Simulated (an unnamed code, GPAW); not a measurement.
## Accuracy in the optics of ScF (model structure)

Aim: to see which settings the spectrum of ScF (model structure) depends on. The cell was made here by substitution or stacking, whether or not such a phase is known. The cell is first relaxed with the unnamed code.

Program: GPAW 26.7.0. Level of theory: DFT, PBE, plane-wave PAW (GPAW data sets), scalar-relativistic, RPA, optical limit. Results are calculated unless marked as measured.

## (1) The structure

The cell holds 4 atoms: 2 Sc and 2 F. Its edges and angles: a = 2.956 Å, b = 2.956 Å, c = 33.675 Å, α = 90.0°, β = 90.0°, γ = 60.0°. All Cl replaced by F in a single layer of ScCl. Vacuum lies along c. The height across the vacuum is the one that the program set for its solve, not the one typed.

## (2) Relaxation

Spectra hang on bond lengths, so the cell is first brought to its minimum.

This step: DFT, PBE, plane-wave PAW, default files, scalar-relativistic, relaxation (unnamed code).

Contents of input.yaml:

```yaml
crystal:
  lattice:
    - [2.9558805145, -2.9e-09, 0.0]
    - [1.4779402597, 2.5598676147, 0.0]
    - [0.0, 0.0, 21.801412]
  atoms:
    - { symbol: Sc, position: [0.6666666667, 0.6666666667, 0.45095699] }
    - { symbol: Sc, position: [0.3333333333, 0.3333333333, 0.54904301] }
    - { symbol: F, position: [0.0, 0.0, 0.38675966] }
    - { symbol: F, position: [0.0, 0.0, 0.61324034] }
  periodic: [true, true, false]
kpoints:
  mp_grid: { grid: [9, 9, 1] }
scf:
  occupations: { method: fermi_dirac, width: 0.05 }
hamiltonian:
  xc: pbe
output:
  forces: true
  stress: true
relax:
  f_tol: 0.02
  max_steps: 50
  cell: {}
```

Started as:

```bash
$ dft run input.yaml --threads 1 --pin off --max-ram 4096MiB --backend cpu --events-out ev --progress --plain --runs-dir out
```

Numbers of over 12 decimals in the logs are rounded to 6 here.

Log:

```text
[...]
cell:  # Å, volume = 318.4293 Å³
    - [3.304350, -3.2022061016194875e-9, 0]
    - [1.652175, 2.861651, 0]
    - [0, 0, 33.675197]
  atoms:
    - { symbol: Sc, position: [0.666667, 0.666667, 0.285849] }
    - { symbol: Sc, position: [0.333333, 0.333333, 0.361554] }
    - { symbol: F, position: [2.571351119604147e-18, -2.5713511181654734e-18, 0.253439] }
    - { symbol: F, position: [-2.5713511196041496e-18, 2.571351118165474e-18, 0.393964] }
[key lines of the parts left out:]
SCF converged after 6 iterations
Free energy (F): -5892.645548 eV
Fermi energy:    -3.371984 eV
P = ½ c Tr σ = 0.0077 N/m
```

Run time: 69 s. Hardware: 1 thread of Arm Neoverse V1, shared host; peak memory 0.5 GiB.

With the open boundary the program solves in a cell lengthened to 33.7 Å along the normal; volumes below are of that cell.

The steps of the relaxation:

```csv
step,energy less that of the first step (eV),largest force component (eV/Å),volume (Å³)
1,0.0000,4.2557,254.81
2,-1.0960,0.2230,267.32
3,-1.3705,0.2612,285.30
4,-1.4746,0.1453,306.24
5,-1.4767,0.0565,305.95
6,-1.4770,0.0108,306.01
7*,-1.5928,0.0069,306.01
8,-1.6116,0.0113,314.80
9,-1.6110,0.0067,318.40
10,-1.6113,0.0010,318.07
11*,-1.6191,0.0006,318.07
12,-1.6189,0.0002,318.43
13*,-1.6191,0.0001,318.43
```

Relaxation steps marked * repeat the geometry before them on a plane-wave basis chosen anew for their cell, so energy and pressure can jump there.

Forces are held to the 12 operations that the run works with; a distortion that breaks them can't arise in this run.

```csv
cell as run,before,after,change
a (Å),2.956,3.304,+11.8 %
b (Å),2.956,3.304,+11.8 %
```

The atoms that moved most (Å, along periodic axes as changes of fractional coordinates times the final cell, across vacuum about the mean position):

```csv
atom,dx,dy,dz,length
Sc1,0.000,0.000,-0.205,0.205
Sc2,0.000,0.000,0.205,0.205
F3,0.000,0.000,0.103,0.103
F4,0.000,0.000,-0.103,0.103
```

The relaxed structure:

```xyz
4
Lattice="3.3044 0.0000 0.0000 1.6522 2.8617 0.0000 0.0000 0.0000 33.6752" Properties=species:S:1:pos:R:3
Sc    3.3044    1.9078    9.6260
Sc    1.6522    0.9539   12.1754
F     0.0000    0.0000    8.5346
F     0.0000    0.0000   13.2668
```

The relaxation ends with a largest force component of 1.4e-4 eV/Å.

## (3) Ground state

First the ground state: is it a metal or has it a gap?

This step: DFT, PBE, plane-wave PAW (GPAW data sets), scalar-relativistic, ground state (GPAW 26.7.0).

The cell differs from the one that the last finished run ended in (c 33.675 → 21.801 Å).

Contents of gs.py:

```python
from ase import Atoms
from ase.dft.bandgap import bandgap
from gpaw import GPAW, PW, FermiDirac

atoms = Atoms(['Sc', 'Sc', 'F', 'F'],
              cell=[[3.304350399997, -0.000000003217, 0.000000000000],
                    [1.652175202784, 2.861651387794, 0.000000000000],
                    [0.000000000000, 0.000000000000, 21.801412000000]],
              scaled_positions=[[0.666666666667, 0.666666666667, 0.441531700400],
                                [0.333333333333, 0.333333333333, 0.558468299600],
                                [0.000000000000, 1.000000000000, 0.391469917700],
                                [1.000000000000, 0.000000000000, 0.608530082300]],
              pbc=[True, True, False])
atoms.calc = GPAW(mode=PW(400), xc='PBE', kpts={'size': (8, 8, 1), 'gamma': True},
                  occupations=FermiDirac(0.05), maxiter=150, txt='gs.txt')
print('energy (eV)', atoms.get_potential_energy())
print('Fermi level (eV)', atoms.calc.get_fermi_level())
print('valence electrons', atoms.calc.get_number_of_electrons())
print('gap (eV)', bandgap(atoms.calc, output=None)[0])
print('direct gap (eV)', bandgap(atoms.calc, direct=True, output=None)[0])
atoms.calc.write('gs.gpw')
```

Started as:

```bash
$ OMP_NUM_THREADS=1 python gs.py
```

Log:

```text
__  _  _
 | _ |_)|_||  |
 |__||  | ||/\| - 26.7.0

Versions:
  Python: 3.12.14
  ASE:    3.29.0
  Numpy:  2.5.5
  Scipy:  1.18.1
  Libxc:  7.0.0

Input parameters:
  mode=PW(ecut=400.0),
  kpts=MonkhorstPack(size=(8, 8, 1), gamma=True),
  maxiter=150,
  occupations=Occupations(name='fermi-dirac', width=0.05, fixmagmom=False),
  xc=XC(name='PBE')

Diagonalizing LCAO Hamiltonian
Converting LCAO to pw mode

           F
[...]
|          0 |       -50.368 |     2.000 |
|        ... |               |           |
|         10 |        -7.969 |     2.000 |
|         11 |        -7.872 |     2.000 |
[...]
|         24 |         2.044 |     0.000 |
|         25 |         2.044 |     0.000 |

No gap
No difference between direct/indirect transitions
vacuum-level: 2.953  # V

--- standard output ---
energy (eV) -20.539068
Fermi level (eV) -0.424942
valence electrons 36.0
gap (eV) 0.0
direct gap (eV) 0.0
[key lines of the parts left out:]
Converged in 12 steps
Free energy:     -20.566369
dipole moment: (-19.880409, 0.000001, 0.000007)  # |e|*Ang
```

Numbers from this step:

* energy: -20.54 eV
* Fermi energy: -0.4249 eV
* electrons: 36

There are states at the Fermi level within the smearing, so the occupations stay smeared and the carriers get a Drude term.

## (4) Bands for the response

The response needs many more empty bands than the density does.

This step: DFT, PBE, plane-wave PAW (GPAW data sets), scalar-relativistic, bands at fixed density (GPAW 26.7.0).

Contents of nscf.py:

```python
from ase.dft.bandgap import bandgap
from gpaw import GPAW, FermiDirac

calc = GPAW('gs.gpw').fixed_density(kpts={'size': (30, 30, 1), 'gamma': True}, nbands=64, convergence={'bands': 58},
                                    occupations=FermiDirac(0.05), txt='nscf.txt')
print('gap (eV)', bandgap(calc, output=None)[0])
print('direct gap (eV)', bandgap(calc, direct=True, output=None)[0])
print('top band over the Fermi level (eV)', min(calc.get_eigenvalues(kpt=k)[57] for k in range(len(calc.get_ibz_k_points()))) - calc.get_fermi_level())
calc.write('full.gpw', mode='all')
```

Started as:

```bash
$ OMP_NUM_THREADS=1 python nscf.py
```

Log:

```text
Diagonalizing LCAO Hamiltonian
Converting LCAO to pw mode
convergence criteria:
- Maximum integral of absolute [eigenst]ate change: 4e-08 eV^2 / valence electron
maximum number of iterations: 150

SCF iterations
|iter     |      energy | eigst |  dens |
|iter:   1||             | +3.14 |       |
|iter:   2||             | +2.47 |       |
|iter:   3||             | +1.78 |       |
[...]
|iter:  16||             | -6.50 |       |
|iter:  17||             | -7.04 |       |
|iter:  18||             | -7.53c|       |
SCF steps: 18
  __  _  _
 | _ |_)|_||  |
 |__||  | ||/\| - 26.7.0

Versions:
  Python: 3.12.14
  ASE:    3.29.0
  Numpy:  2.5.5
  Scipy:  1.18.1
  Libxc:  7.0.0

Input parameters:
  mode=PW(ecut=400.0),
  convergence={'bands': 58},
  gpts=array([ 16,  16, 105]),
  kpts=MonkhorstPack(size=(30, 30, 1), gamma=True),
  maxiter=150,
  nbands=64,
  occupations=Occupations(name='fermi-dirac', width=0.05, fixmagmom=False),
  parallel={},
  xc=XC(name='PBE')

--- standard output ---
gap (eV) 0.0
direct gap (eV) 0.0
top band over the Fermi level (eV) 16.578489
```

## (5) Dielectric function, RPA

Local fields let the induced charge screen the field inside the cell, which as a rule lowers ε, most along directions where the density is uneven.

This step: DFT, PBE, plane-wave PAW (GPAW data sets), scalar-relativistic, RPA, optical limit (GPAW 26.7.0).

Contents of df.py:

```python
from gpaw.response.df import DielectricFunction

df = DielectricFunction('full.gpw', frequencies={'type': 'nonlinear', 'domega0': 0.03, 'omega2': 8},
                        ecut=80,
                        eta=0.1,
                        nbands=58,
                        truncation='2D',
                        rate=0.1,
                        txt='df.txt')
for direction in ['x', 'z']:
    df.get_polarizability(xc='RPA', direction=direction, filename=f'df_{direction}.csv')
```

Started as:

```bash
$ OMP_NUM_THREADS=1 python df.py
```

Log:

```text
Using integrator: PointIntegrator
NonLinearFrequencyDescriptor(from 0.000 to 70.925 eV, 507 points)
Nonperiodic BCs:  [False False  True]
Using integrator: PointIntegrator
NonLinearFrequencyDescriptor(from 0.000 to 70.925 eV, 507 points)
Nonperiodic BCs:  [False False  True]
Using integrator: PointIntegrator

Calculating chi0 body with:
    Ground state adapter containing:
    Number of spins: 1
    Number of kpoints: 900
    Number of irreducible kpoints: 91
    Number of completely occupied states: 16
    Number of partially occupied states: 19

[...]
Integral kind: spectral function wings

Calculating drude chi0 with:
    Number of frequency points:507
    Plasma frequency decay rate: 0.1 eV

    Ground state adapter containing:
    Number of spins: 1
    Number of kpoints: 900
    Number of irreducible kpoints: 91
    Number of completely occupied states: 16
    Number of partially occupied states: 19

Symmetries of q_c:
    Direct symmetries (Uq -> q): 12
    Indirect symmetries (TUq -> q): 0
In total 12 allowed symmetries.

91 groups of equivalent kpoints. 89.888889% reduction.

Integral kind: intraband
Plasma frequency:
[[1.13+0.j 0.  +0.j 0.  +0.j]
 [0.  +0.j 1.13+0.j 0.  -0.j]
 [0.  +0.j 0.  -0.j 0.02+0.j]]
```

This step gave:

| Quantity | Value |
| --- | --- |
| strongest absorbance peak | 10.12 eV |
| peak absorbance | 9.434 % |

Table of absorbance of the free sheet, E ∥ x by photon energy; read off at these points:

```csv
photon energy (eV),"absorbance of the free sheet, E ∥ x (%)"
0.50,1.69
1.00,0.499
1.50,0.908
2.00,3.78
2.50,3.81
3.00,5.29
3.34,6.30
3.50,5.17
4.00,4.10
4.50,4.45
4.84,8.17
5.00,7.31
5.50,5.24
6.00,4.47
6.50,3.01
7.00,2.87
7.50,5.00
8.00,4.38
8.50,5.21
9.00,6.45
9.15,6.66
9.50,6.23
10.00,9.31
10.10,9.43
10.50,8.18
11.00,8.31
11.50,4.73
12.00,3.17
12.50,3.02
13.00,2.37
13.50,2.09
14.00,2.19
14.50,2.45
```

The most distinct maxima of the absorbance of the free sheet, E ∥ x lie at 2.13, 3.34, 4.84, 10.10 and 11.03 eV, the highest at 10.1 eV.

## (6) Carrier damping, 0.01 eV

The carriers' scattering rate is a typed number in the Drude term.

df.py, as its differences from that of step 5:

```diff
@@ -7,5 +7,5 @@
                         truncation='2D',
-                        rate=0.1,
+                        rate=0.01,
                         txt='df.txt')
-for direction in ['x', 'z']:
+for direction in ['x']:
     df.get_polarizability(xc='RPA', direction=direction, filename=f'df_{direction}.csv')
```

Started as:

```bash
$ OMP_NUM_THREADS=1 python df.py
```

Log:

```text
Using integrator: PointIntegrator
NonLinearFrequencyDescriptor(from 0.000 to 70.925 eV, 507 points)
Nonperiodic BCs:  [False False  True]
Using integrator: PointIntegrator
NonLinearFrequencyDescriptor(from 0.000 to 70.925 eV, 507 points)
Nonperiodic BCs:  [False False  True]
Using integrator: PointIntegrator

Calculating chi0 body with:
    Ground state adapter containing:
    Number of spins: 1
    Number of kpoints: 900
    Number of irreducible kpoints: 91
    Number of completely occupied states: 16
    Number of partially occupied states: 19

[...]
Integral kind: spectral function wings

Calculating drude chi0 with:
    Number of frequency points:507
    Plasma frequency decay rate: 0.01 eV

    Ground state adapter containing:
    Number of spins: 1
    Number of kpoints: 900
    Number of irreducible kpoints: 91
    Number of completely occupied states: 16
    Number of partially occupied states: 19

Symmetries of q_c:
    Direct symmetries (Uq -> q): 12
    Indirect symmetries (TUq -> q): 0
In total 12 allowed symmetries.

91 groups of equivalent kpoints. 89.888889% reduction.

Integral kind: intraband
Plasma frequency:
[[1.13+0.j 0.  +0.j 0.  +0.j]
 [0.  +0.j 1.13+0.j 0.  -0.j]
 [0.  +0.j 0.  -0.j 0.02+0.j]]
```

This step gave:

```
peak absorbance : 9.431 %
```

The runs together. The absorbance of the free sheet by photon energy; read off at these points:

```csv
photon energy (eV),base run (%),"carrier damping, 0.01 eV (%)"
0.50,1.69,0.778
1.00,0.499,0.252
1.50,0.908,0.798
2.00,3.78,3.72
2.50,3.81,3.77
3.00,5.29,5.26
3.34,6.30,6.28
3.50,5.17,5.15
4.00,4.10,4.08
4.50,4.45,4.44
4.84,8.17,8.16
5.00,7.31,7.30
5.50,5.24,5.23
6.00,4.47,4.46
6.50,3.01,3.00
7.00,2.87,2.87
7.50,5.00,5.00
8.00,4.38,4.38
8.50,5.21,5.21
9.00,6.45,6.44
9.15,6.66,6.66
9.50,6.23,6.22
10.00,9.31,9.31
10.10,9.43,9.43
10.50,8.18,8.18
11.00,8.31,8.31
11.50,4.73,4.73
12.00,3.17,3.16
12.50,3.02,3.01
13.00,2.37,2.36
13.50,2.09,2.09
14.00,2.19,2.19
14.50,2.45,2.45
```

The strongest peak stays at 10.1 eV.

## (7) Broadening, 0.3 eV

The broadening is typed; it stands in for lifetimes and for the finite mesh, and it sets peak heights.

df.py, as its differences from that of step 6:

```diff
@@ -4,6 +4,6 @@
                         ecut=80,
-                        eta=0.1,
+                        eta=0.3,
                         nbands=58,
                         truncation='2D',
-                        rate=0.01,
+                        rate=0.1,
                         txt='df.txt')
```

Started as:

```bash
$ OMP_NUM_THREADS=1 python df.py
```

Log:

```text
Using integrator: PointIntegrator
NonLinearFrequencyDescriptor(from 0.000 to 70.925 eV, 507 points)
Nonperiodic BCs:  [False False  True]
Using integrator: PointIntegrator
NonLinearFrequencyDescriptor(from 0.000 to 70.925 eV, 507 points)
Nonperiodic BCs:  [False False  True]
Using integrator: PointIntegrator

Calculating chi0 body with:
    Ground state adapter containing:
    Number of spins: 1
    Number of kpoints: 900
    Number of irreducible kpoints: 91
    Number of completely occupied states: 16
    Number of partially occupied states: 19

[...]
Integral kind: spectral function wings

Calculating drude chi0 with:
    Number of frequency points:507
    Plasma frequency decay rate: 0.1 eV

    Ground state adapter containing:
    Number of spins: 1
    Number of kpoints: 900
    Number of irreducible kpoints: 91
    Number of completely occupied states: 16
    Number of partially occupied states: 19

Symmetries of q_c:
    Direct symmetries (Uq -> q): 12
    Indirect symmetries (TUq -> q): 0
In total 12 allowed symmetries.

91 groups of equivalent kpoints. 89.888889% reduction.

Integral kind: intraband
Plasma frequency:
[[1.13+0.j 0.  +0.j 0.  +0.j]
 [0.  +0.j 1.13+0.j 0.  -0.j]
 [0.  +0.j 0.  -0.j 0.02+0.j]]
```

This step gave:

```
strongest absorbance peak : 10.14 eV
peak absorbance           : 8.240 %
```

The runs together. Table of absorbance of the free sheet by photon energy; read off at these points:

```csv
photon energy (eV),base run (%),"broadening, 0.3 eV (%)"
0.50,1.69,1.78
1.00,0.499,0.763
1.50,0.908,1.14
2.00,3.78,2.92
2.50,3.81,3.77
3.00,5.29,4.76
3.34,6.30,5.07
3.50,5.17,4.73
4.00,4.10,4.21
4.50,4.45,4.98
4.84,8.17,6.25
4.93,7.61,6.34
5.00,7.31,6.30
5.50,5.24,5.22
6.00,4.47,4.47
6.50,3.01,3.50
7.00,2.87,3.49
7.50,5.00,4.54
8.00,4.38,4.65
8.50,5.21,5.29
9.00,6.45,6.16
9.15,6.66,6.27
9.50,6.23,6.62
10.00,9.31,8.13
10.10,9.43,8.23
10.17,9.40,8.23
10.50,8.18,7.69
11.00,8.31,6.95
11.50,4.73,5.00
12.00,3.17,3.68
12.50,3.02,3.14
13.00,2.37,2.65
13.50,2.09,2.38
14.00,2.19,2.39
14.50,2.45,2.56
```

The strongest peak stays at 10.1 eV.

## (8) Local-field cutoff, 20 eV

The size of the dielectric matrix is changed.

Contents of df.py:

```python
from gpaw.response.df import DielectricFunction

df = DielectricFunction('full.gpw', frequencies={'type': 'nonlinear', 'domega0': 0.03, 'omega2': 8},
                        ecut=20,
                        eta=0.1,
                        nbands=58,
                        truncation='2D',
                        rate=0.1,
                        txt='df.txt')
for direction in ['z']:
    df.get_polarizability(xc='RPA', direction=direction, filename=f'df_{direction}.csv')
```

Started as:

```bash
$ OMP_NUM_THREADS=1 python df.py
```

Log:

```text
Using integrator: PointIntegrator
NonLinearFrequencyDescriptor(from 0.000 to 70.925 eV, 507 points)
Nonperiodic BCs:  [False False  True]
Using integrator: PointIntegrator
NonLinearFrequencyDescriptor(from 0.000 to 70.925 eV, 507 points)
Nonperiodic BCs:  [False False  True]
Using integrator: PointIntegrator

Calculating chi0 body with:
    Ground state adapter containing:
    Number of spins: 1
    Number of kpoints: 900
    Number of irreducible kpoints: 91
    Number of completely occupied states: 16
    Number of partially occupied states: 19

[...]
Integral kind: spectral function wings

Calculating drude chi0 with:
    Number of frequency points:507
    Plasma frequency decay rate: 0.1 eV

    Ground state adapter containing:
    Number of spins: 1
    Number of kpoints: 900
    Number of irreducible kpoints: 91
    Number of completely occupied states: 16
    Number of partially occupied states: 19

Symmetries of q_c:
    Direct symmetries (Uq -> q): 12
    Indirect symmetries (TUq -> q): 0
In total 12 allowed symmetries.

91 groups of equivalent kpoints. 89.888889% reduction.

Integral kind: intraband
Plasma frequency:
[[1.13+0.j 0.  +0.j 0.  +0.j]
 [0.  +0.j 1.13+0.j 0.  -0.j]
 [0.  +0.j 0.  -0.j 0.02+0.j]]
```

The local-field cutoff is low, so local fields may not be converged.

The Im polarisability per area has structure finer than the step of the table below, so its rows give means over 0.5 eV, whole bins alone (the curve runs from 0.305 to 15.0 eV). Peaks (eV: height): base run 6.18: 0.178, 14.40: 0.757; local-field cutoff, 20 eV 6.18: 0.188, 12.75: 0.494, 14.40: 0.768.

The runs together. The Im polarisability per area by photon energy; means over each step:

```csv
photon energy (eV),base run (Å),"local-field cutoff, 20 eV (Å)"
1.0,0.00263,0.00250
1.5,0.00293,0.00265
2.0,0.00728,0.00726
2.5,0.0290,0.0275
3.0,0.0138,0.0131
3.5,0.0167,0.0161
4.0,0.0209,0.0196
4.5,0.0497,0.0423
5.0,0.0408,0.0403
5.5,0.0742,0.0782
6.0,0.138,0.148
6.5,0.119,0.121
7.0,0.122,0.127
7.5,0.141,0.141
8.0,0.0922,0.0904
8.5,0.105,0.103
9.0,0.126,0.122
9.5,0.154,0.145
10.0,0.152,0.146
10.5,0.164,0.164
11.0,0.197,0.192
11.5,0.221,0.219
12.0,0.297,0.325
12.5,0.406,0.462
13.0,0.404,0.429
13.5,0.361,0.365
14.0,0.498,0.556
14.5,0.678,0.663
```

## (9) Runs side by side

Missteps, static runs and runs along another axis are left out of this table.

The runs compared:

```csv
no.,run,strongest absorbance peak (eV)
1,"dielectric function, RPA",10.12
2,"carrier damping, 0.01 eV",10.12
3,"broadening, 0.3 eV",10.14
```

## (10) Results

```json
{
 "strongest absorbance peak": "10.1 eV",
 "peak absorbance": "9.43 %"
}
```

In words: In the base run the highest peak of the absorbance, the carriers’ rise at the lowest energies apart, is 9.4 % of normally incident light, at 10.12 eV (E ∥ x, up to 15 eV). The carriers' damping of 0.1 eV is typed, not computed; it shapes the response at the lowest energies. The sum runs over mesh points, so small or evenly spaced maxima can still be ripples of the mesh. GPAW gives the polarisability directly, with the Coulomb interaction cut off across the sheet. In this version of GPAW the matrix elements of the optical limit are incomplete, which can lower ε − 1 by up to a tenth where first-row anions or d states rule, and shift it by more in d metals. GPAW's carrier term has the form −ωp²/(ω + i·rate)², which damps like twice the rate and fails at low energy, so the curves leave the lowest energies out.

[Machine, clock and banner lines and Python warnings are left out of the logs.]

[Logs are printed without paths, hosts, clocks, repeated set-up lines and the standing remarks that a program may print on its own settings, such as how far it seeks lower states.]

[Hosts, paths, dates, database ids (printed as entryN), source tags and the programs' standing remarks are cut or masked in the printed files.]
